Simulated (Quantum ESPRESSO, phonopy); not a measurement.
## LiBr: gap against volume, fitted and tested on a withheld row

System: LiBr, 1 Li and 1 Br in the cell, space group Fm-3m. From the study “LiBr (Fm-3m): phonons against volume”.

Method: DFT LDA, scalar-relativistic, plane waves, GBRV ultrasoft pseudopotentials (Quantum ESPRESSO 7.5). Settings shared by all rows: cutoff 45 Ry. The supercell is 9.3 Å across at its narrowest and was not tested against a larger one: only its own wavevectors are exact, and acoustic branches between them, with the entropy at low temperature, can be off.

Computed values, one withheld:

| volume (Å³/atom) | gap (eV) |
| --- | --- |
| 18.155 | 5.310 |
| 18.435 | 5.227 |
| 18.716 | 5.147 |
| 18.997 | 5.070 |
| 19.278 | ? |
| 19.652 | 4.902 |

What gap should the row at volume = 19.278 Å³/atom hold? Fit a suitable law to the other rows.

**Law.** While the same band edges bound the gap, it moves smoothly with the deformation; a parabola in u = ln(V/18.997) holds the slope and its change. In symbols, E_g = c0 + c1 u + c2 u², with gap in eV.

**Fit.** Least squares on 5 rows gives c0 = 5.07001, c1 = -5.10066 and c2 = 4.25292.

| volume (Å³/atom) | u | computed | fit | computed − fit |
| --- | --- | --- | --- | --- |
| 18.155 | -0.045335 | 5.310 | 5.3100 | 0.0000 |
| 18.435 | -0.03003 | 5.227 | 5.2270 | 0.0000 |
| 18.716 | -0.014902 | 5.147 | 5.1470 | 0.0000 |
| 18.997 | 0 | 5.070 | 5.0700 | 0.0000 |
| 19.652 | 0.033898 | 4.902 | 4.9020 | 0.0000 |

The slope at u = 0 is -5.1 eV per unit of ln V, the volume deformation potential of the gap.

**Prediction.** At volume = 19.278 Å³/atom, u = 0.014683, so the law predicts 4.9960 eV. The computed value is 4.996 eV, within one unit of its last digit of the prediction. The row lies between fitted rows, so this is an interpolation. The miss is of the size of the rounding of the printed values.

Measured cost of this study's runs, whether or not they are used above (LDA, LiBr, cutoff 45 Ry), on shared hosts:

| program | run | atoms | k-mesh | supercell | hardware | runs | wall time |
| --- | --- | --- | --- | --- | --- | --- | --- |
| Quantum ESPRESSO's pw.x | SCF | 2 | 6×6×6 | – | 8 MPI ranks of Intel Xeon at 2.70GHz | 1 | 3.1 s |
| Quantum ESPRESSO's pw.x | cell relaxation | 2 | 8×8×8 | – | 8 MPI ranks of Intel Xeon at 2.70GHz | 1 | 12 s |
| Quantum ESPRESSO's pw.x | SCF | 2 | 8×8×8 | – | 8 MPI ranks of Intel Xeon at 2.70GHz | 6 | 3.2 to 4 s each |
| Quantum ESPRESSO's ph.x | phonons by linear response | 2 | 8×8×8 | – | 8 MPI ranks of Intel Xeon at 2.70GHz | 6 | 22 to 38 s each |
| Quantum ESPRESSO's pw.x | SCF | 54 in the unit cell | 2×2×2 | 3×3×3 | 4 MPI ranks of Intel Xeon at 2.70GHz | 7 | 12 to 17 min each |

Each time is that of one step. Some steps read the files of earlier runs, which need not all be listed here.

[Hosts, paths, dates, database ids (printed as entryN), source tags and the programs' standing remarks are cut or masked in the printed files.]

[A step with changed settings may run another functional than the one named; its input shows which.]
